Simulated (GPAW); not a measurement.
Consider LiMoO2 (R-3m).

```
Mo O Li
1.0
     1.38464    0.79942    5.34983
    -1.38464    0.79942    5.34983
     0.00000   -1.59884    5.34983
Mo O Li
1 2 1
Direct
  0.00000 0.00000 0.00000
  0.75361 0.75361 0.75361
  0.24639 0.24639 0.24639
  0.50000 0.50000 0.50000
```

Absorber: atom 2, with 3 Li at 2.05 Å and 3 Mo at 2.12 Å (distorted octahedral, site symmetry 3m). Method: GPAW, LDA, excited-electron core hole (neutral cell), 28-atom cell with 6.8 Å between holes, 4×4×4 k points, dipole transitions, Gaussian full width 0.9 eV up to 4 eV, rising linearly to 3.5 eV at 25 eV.

What does the O K edge look like?

Main maxima up to 24 eV above the zero (height): 2.4 eV (3.04), 8.6 eV (1.97) and 12.7 eV (1.41). A K edge sees empty p states; the first features are O p mixed into the empty d states of the Mo neighbours, and the broad ones above probably into the cations' higher empty bands. The total-energy difference is 534.46 eV. One term is added: -8.83 eV, since the hole is spin-paired here and a spin-polarised one costs that much less in the free atom (computed apart). The photon energy is then 525.63 eV. The functional leaves an error in such absolute values: in the free atom LDA prices this hole 4.1 eV below PBE (computed apart), and PBE is itself good to a few eV.

The O K spectrum (energy from the lowest empty level; intensity scaled to a mean of 1 over the first 20 eV; polarised curves are means over the symmetry-equivalent atoms):

```
E (eV)  isotropic  ε ⊥ c  ε ∥ c
 -2.00       0.00   0.00   0.00
 -1.25       0.00   0.00   0.00
 -0.50       0.09   0.09   0.08
  0.25       0.49   0.52   0.42
  1.00       0.49   0.56   0.35
  1.75       1.47   1.64   1.14
  2.50       2.98   2.97   3.01
  3.25       1.27   1.16   1.49
  4.00       0.35   0.26   0.54
  4.75       0.08   0.10   0.06
  5.50       0.31   0.36   0.19
  6.25       0.79   0.79   0.78
  7.00       1.18   0.91   1.73
  7.75       1.63   0.85   3.18
  8.50       1.96   1.18   3.53
  9.25       1.84   1.64   2.25
 10.00       1.53   1.72   1.14
 10.75       1.30   1.63   0.64
 11.50       1.24   1.62   0.49
 12.25       1.37   1.75   0.60
 13.00       1.37   1.70   0.71
 13.75       1.09   1.34   0.59
 14.50       0.77   0.95   0.40
 15.25       0.57   0.71   0.31
 16.00       0.49   0.59   0.30
 16.75       0.47   0.55   0.32
 17.50       0.47   0.54   0.33
 18.25       0.45   0.51   0.34
 19.00       0.40   0.43   0.35
 19.75       0.36   0.35   0.38
 20.50       0.35   0.29   0.47
 21.25       0.39   0.27   0.64
 22.00       0.48   0.30   0.85
 22.75       0.58   0.35   1.05
 23.50       0.67   0.43   1.16
 24.25       0.73   0.50   1.17
 25.00       0.77   0.57   1.16
 25.75       0.80   0.62   1.15
 26.50       0.82   0.67   1.13
 27.25       0.85   0.73   1.09
 28.00       0.89   0.82   1.02
 28.75       0.96   0.96   0.95
 29.50       1.05   1.11   0.93
 30.25       1.14   1.25   0.93
 31.00       1.19   1.33   0.92
 31.75       1.19   1.34   0.88
```

The primitive cell holds an odd number of electrons, so a spin-paired run has to come out metallic; that is right for a metal, but some such compounds are magnetic or distorted insulators. The mesh is coarse (0.27 Å⁻¹ between points), so small maxima may be mesh ripples. Lifetime broadening is put in by hand, and intensities beyond about 20 eV depend on it and on the partial waves; weight that the partial waves miss at high energy is lost. The structure is a computed Materials Project entry and may be a hypothetical form.

Run times and hardware (GPAW, LDA, LiMoO2, cutoff 500 eV), all on 4 MPI ranks of Intel Xeon 6975P-C (Granite Rapids), shared host:

| run | atoms | k-mesh | spectrum's k-mesh | empty bands | core hole | wall time |
| --- | --- | --- | --- | --- | --- | --- |
| SCF | 4 | 10×10×10 | – | – | – | 37 s |
| core-level spectrum | 28 | 3×3×3 | 4×4×4 | 186 | XCH | 5.2 min |

[Banner, clock and machine lines of the logs are left out without a mark of their own.]

[Logs are printed without paths, hosts, clocks, repeated set-up lines and the standing remarks that a program may print on its own settings, such as how far it seeks lower states.]

[Hosts, paths, dates, database ids (printed as entryN), source tags and the programs' standing remarks are cut or masked in the printed files.]

[Lists of maxima count a maximum above −3 eV only where it reaches 4 % of the highest in the window and stands out from its surroundings by 2 % of it (1.5 % where it reaches 55 %); shoulders and weaker maxima are passed over, and of the rest the first, up to two pre-edge ones and the few strongest are named.]
